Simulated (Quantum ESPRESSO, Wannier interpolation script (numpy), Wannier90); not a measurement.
# Berry curvature and Hall response of GaFe3, part 2 of 3

How large a transverse current does the Berry curvature of GaFe3 drive, and how does it follow the filling?

Quantum ESPRESSO and Wannier90; PBE, plane waves, spinors with spin–orbit coupling; Wannier interpolation.

So far. Step 2 (SCF on spinors): The run ends ferromagnetic, in the typed pattern.

### Step 7. Check of the interpolation

Level of this step: PBE plane-wave DFT on spinors with spin-orbit coupling, PseudoDojo norm-conserving fully relativistic potentials; Wannier interpolation (Wannier90).

Before any sum the model is held against the path.

Contents of w.win:

```
(the same file with)
geninterp = true
```

Launch:

```
OMP_NUM_THREADS=1 postw90.x w > geninterp.out
```

The program printed:

```text
[excerpt: banners, tables of k-points and intermediate centres left out]
                                    SYSTEM
                                    ------
                              Lattice Vectors (Ang)
                    a_1     0.000000   2.891594   2.891594
                    a_2     2.891594   0.000000   2.891594
                    a_3     2.891594   2.891594   0.000000
                   Unit Cell Volume:      48.35506  (Ang^3)
                        Reciprocal-Space Vectors (Ang^-1)
                    b_1    -1.086457   1.086457   1.086457
                    b_2     1.086457  -1.086457   1.086457
                    b_3     1.086457   1.086457  -1.086457
 *----------------------------------------------------------------------------*
 |   Site       Fractional Coordinate          Cartesian Coordinate (Ang)     |
 +----------------------------------------------------------------------------+
 | ga   1   0.00000   0.00000   0.00000   |    0.00000   0.00000   0.00000    |
 | fe   1   0.50000   0.50000   0.50000   |    2.89159   2.89159   2.89159    |
 | fe   2   0.75000   0.75000   0.75000   |    4.33739   4.33739   4.33739    |
 | fe   3   0.25000   0.25000   0.25000   |    1.44580   1.44580   1.44580    |
 *----------------------------------------------------------------------------*
 *-------------------------------- POSTW90 -----------------------------------*
 |  Number of Wannier Functions               :                62             |
 |  Number of electrons per state             :                 1             |
 |  Scissor shift applied to conduction bands :             0.000             |
 |  Number of valence bands                   :       not defined             |
 |  Fermi energy (eV)                         :             0.000             |
[... cut ...]
 |  Global interpolation k-points defined     :                 F             |
 *----------------------------------------------------------------------------*
 *----------------------------------------------------------------------------*
 *------------------------Generic Band Interpolation--------------------------*
 |  Compute Properties at given k-points      :                 T             |
 |  Calculate band gradients                  :                 F             |
 |  Write data into a single file             :                 T             |
 *----------------------------------------------------------------------------*
 *---------------------------------- K-MESH ----------------------------------*
 +----------------------------------------------------------------------------+
 |                    Distance to Nearest-Neighbour Shells                    |
 |                    ------------------------------------                    |
 |          Shell             Distance (Ang^-1)          Multiplicity         |
 |          -----             -----------------          ------------         |
 +----------------------------------------------------------------------------+
 | The b-vectors are chosen automatically                                     |
 | The following shells are used:                       1                     |
 +----------------------------------------------------------------------------+
 |                        Shell   # Nearest-Neighbours                        |
 |                        -----   --------------------                        |
 |                          1               8                                 |
 +----------------------------------------------------------------------------+
 | Completeness relation is fully satisfied [Eq. (B1), PRB 56, 12847 (1997)]  |
 +----------------------------------------------------------------------------+
 |                  b_k Vectors (Ang^-1) and Weights (Ang^2)                  |
 |                  ----------------------------------------                  |
 |            No.         b_k(x)      b_k(y)      b_k(z)        w_b           |
 |            ---        --------------------------------     --------        |
 +----------------------------------------------------------------------------+
 |                           b_k Directions (Ang^-1)                          |
 |                           -----------------------                          |
 |            No.           x           y           z                         |
 |            ---        --------------------------------                     |
 +----------------------------------------------------------------------------+
 Reading restart information from file w.chk :
 written on   at 21:50:25 ... done
 *---------------------------------------------------------------------------*
 |                      Generic Band Interpolation routines                  |
 *---------------------------------------------------------------------------*
 |                                All done.                                  |
 *---------------------------------------------------------------------------*
 *===========================================================================*
 *===========================================================================*
 All done: postw90 exiting
```

Wannier model against the run's bands. Electronic bands along the path, in eV, zero at the Fermi level; # counts the bands kept:

| point | #22 | #23 | #24 | #25 | #26 | #27 | #28 | #29 |
| --- | --- | --- | --- | --- | --- | --- | --- | --- |
| Γ | -0.99 | -0.99 | 1.08 | 1.11 | 1.14 | 1.62 | 1.62 | 1.76 |
| halfway | -1.01 | -0.94 | 0.29 | 0.29 | 0.70 | 1.30 | 1.54 | 1.59 |
| X | -1.03 | -1.00 | -0.70 | -0.70 | -0.37 | -0.07 | -0.06 | 0.58 |
| halfway | -0.81 | -0.71 | -0.70 | -0.47 | -0.34 | -0.17 | -0.11 | 0.75 |
| U | -0.74 | -0.71 | -0.52 | -0.42 | -0.20 | -0.12 | 0.37 | 0.46 |
| halfway | -0.92 | -0.61 | -0.36 | -0.29 | -0.27 | 0.06 | 0.14 | 0.42 |
| K | -0.74 | -0.71 | -0.52 | -0.43 | -0.20 | -0.11 | 0.37 | 0.47 |
| halfway | -0.96 | -0.75 | 0.06 | 0.41 | 0.50 | 1.38 | 1.50 | 1.51 |
| Γ | -0.99 | -0.99 | 1.08 | 1.11 | 1.14 | 1.62 | 1.62 | 1.76 |
| halfway | -0.92 | -0.91 | 0.33 | 0.59 | 0.60 | 1.37 | 1.55 | 1.56 |
| L | -0.96 | -0.93 | -0.59 | -0.09 | 0.05 | 0.08 | 1.33 | 1.33 |

The same for DFT:

| point | #22 | #23 | #24 | #25 | #26 | #27 | #28 | #29 |
| --- | --- | --- | --- | --- | --- | --- | --- | --- |
| Γ | -0.99 | -0.99 | 1.08 | 1.11 | 1.14 | 1.62 | 1.62 | 1.76 |
| X | -1.03 | -1.00 | -0.70 | -0.70 | -0.37 | -0.07 | -0.06 | 0.58 |
| U | -0.74 | -0.70 | -0.52 | -0.41 | -0.22 | -0.12 | 0.45 | 0.49 |
| K | -0.75 | -0.71 | -0.52 | -0.42 | -0.22 | -0.12 | 0.45 | 0.49 |
| Γ | -0.99 | -0.99 | 1.08 | 1.11 | 1.14 | 1.62 | 1.62 | 1.76 |
| L | -0.96 | -0.93 | -0.59 | -0.09 | 0.05 | 0.08 | 1.33 | 1.33 |

Read from the output:

```
miss along the path near the Fermi energy, r.m.s.  : 0.0111 eV
miss along the path near the Fermi energy, largest : 0.1471 eV
```

### Step 8. Hall conductivity by postw90

postw90 sums the same curvature point by point at zero temperature, here on a coarse mesh as a check of size and sign.

Contents of w.win:

```
(the same file with)
berry = true
berry_task = ahc
berry_kmesh = 12 12 12
berry_curv_adpt_kmesh = 3
berry_curv_adpt_kmesh_thresh = 50
fermi_energy_min = 16.6816
fermi_energy_max = 18.6816
fermi_energy_step = 0.1
```

Launch:

```
OMP_NUM_THREADS=1 mpirun -n 4 postw90.x w > ahc.out
```

The program printed:

```text
[excerpt: banners, tables of k-points and intermediate centres left out]
                                    SYSTEM
                                    ------
                              Lattice Vectors (Ang)
                    a_1     0.000000   2.891594   2.891594
                    a_2     2.891594   0.000000   2.891594
                    a_3     2.891594   2.891594   0.000000
                   Unit Cell Volume:      48.35506  (Ang^3)
                        Reciprocal-Space Vectors (Ang^-1)
                    b_1    -1.086457   1.086457   1.086457
                    b_2     1.086457  -1.086457   1.086457
                    b_3     1.086457   1.086457  -1.086457
 *----------------------------------------------------------------------------*
 |   Site       Fractional Coordinate          Cartesian Coordinate (Ang)     |
 +----------------------------------------------------------------------------+
 | ga   1   0.00000   0.00000   0.00000   |    0.00000   0.00000   0.00000    |
 | fe   1   0.50000   0.50000   0.50000   |    2.89159   2.89159   2.89159    |
 | fe   2   0.75000   0.75000   0.75000   |    4.33739   4.33739   4.33739    |
 | fe   3   0.25000   0.25000   0.25000   |    1.44580   1.44580   1.44580    |
 *----------------------------------------------------------------------------*
 *-------------------------------- POSTW90 -----------------------------------*
 |  Number of Wannier Functions               :                62             |
 |  Number of electrons per state             :                 1             |
 |  Scissor shift applied to conduction bands :             0.000             |
 |  Number of valence bands                   :       not defined             |
 |  Fermi energy     :      21 steps from   16.682 to   18.682 eV             |
[... cut ...]
 ==========    -1.5723    -1.5723  -718.8618
 Fermi energy (ev):   17.6816
  Points triggering refinement:   24( 1.39%)
 AHC (S/cm)       x          y          z
 ==========     0.2813     0.2813  -889.9659
 Fermi energy (ev):   17.7816
  Points triggering refinement:   16( 0.93%)
 AHC (S/cm)       x          y          z
 ==========     0.7186     0.7186  -340.3118
 Fermi energy (ev):   17.8816
  Points triggering refinement:   48( 2.78%)
 AHC (S/cm)       x          y          z
 ==========     1.5056     1.5056  -372.2960
 Fermi energy (ev):   17.9816
  Points triggering refinement:    0( 0.00%)
 AHC (S/cm)       x          y          z
 ==========    -1.4393    -1.4393  -139.4732
 Fermi energy (ev):   18.0816
  Points triggering refinement:    0( 0.00%)
 AHC (S/cm)       x          y          z
 ==========    -0.9626    -0.9626  -161.3838
 Fermi energy (ev):   18.1816
  Points triggering refinement:   40( 2.31%)
 AHC (S/cm)       x          y          z
 ==========   -11.1342   -11.1342  -132.7513
 Fermi energy (ev):   18.2816
  Points triggering refinement:   46( 2.66%)
 AHC (S/cm)       x          y          z
 ==========    -2.0835    -2.0835   -23.6613
 Fermi energy (ev):   18.3816
  Points triggering refinement:   16( 0.93%)
 AHC (S/cm)       x          y          z
 ==========    -0.6740    -0.6740  -158.8525
 Fermi energy (ev):   18.4816
  Points triggering refinement:   22( 1.27%)
 AHC (S/cm)       x          y          z
 ==========     1.5696     1.5696     5.3826
 Fermi energy (ev):   18.5816
  Points triggering refinement:    0( 0.00%)
 AHC (S/cm)       x          y          z
 ==========    -1.3342    -1.3342   -40.0216
 Fermi energy (ev):   18.6816
  Points triggering refinement:    4( 0.23%)
 AHC (S/cm)       x          y          z
 ==========    -0.1029    -0.1029   -39.8870
 *===========================================================================*
 *===========================================================================*
 All done: postw90 exiting
```

T = 0 K, mesh [12, 12, 12]. Table of anomalous Hall conductivity by shift of the Fermi energy, zero at the Fermi energy typed for the model:

| shift of the Fermi energy (eV) | yz = zx (S/cm) | xy (S/cm) |
| --- | --- | --- |
| -1.000 | 6.5 | 100 |
| -0.900 | 11.5 | -171 |
| -0.800 | 4.6 | -1147 |
| -0.700 | 7.3 | -959 |
| -0.600 | 1 | -491 |
| -0.500 | -0.6 | -454 |
| -0.400 | -0.6 | -594 |
| -0.300 | 5.3 | -513 |
| -0.200 | -30 | -60.3 |
| -0.100 | -1.6 | -719 |
| 0.000 | 0.3 | -890 |
| 0.100 | 0.7 | -340 |
| 0.200 | 1.5 | -372 |
| 0.300 | -1.4 | -140 |
| 0.400 | -1 | -161 |
| 0.500 | -11.1 | -133 |
| 0.600 | -2.1 | -23.7 |
| 0.700 | -0.7 | -159 |
| 0.800 | 1.6 | 5.4 |
| 0.900 | -1.3 | -40 |
| 1.000 | -0.1 | -39.9 |

The scan is centred on the Fermi energy typed for the model. At zero temperature and on this coarse mesh it is a rough check: at zero shift it gives (0, 0, -890) S/cm, and the dense sum at 300 K, made further on, gives (0, 0, -1125) at a Fermi energy moved by -35 meV.

[end of part 2 of 3]

[Logs and program files are shortened in this print: banners, set-up blocks, solver, clock and traceback lines can be left out without a mark of their own.]

[Logs are printed without paths, hosts, clocks, repeated set-up lines and the standing remarks that a program may print on its own settings, such as how far it seeks lower states.]

[Hosts, paths, dates, database ids (printed as entryN), source tags and the programs' standing remarks are cut or masked in the printed files.]

[Where a cell is said to come from a database of computed structures, the database is the Materials Project.]

[Lattice constants of own cells that a recipe calls measured were typed without a cited source.]

[This study's Quantum ESPRESSO runs used version 7.5.]
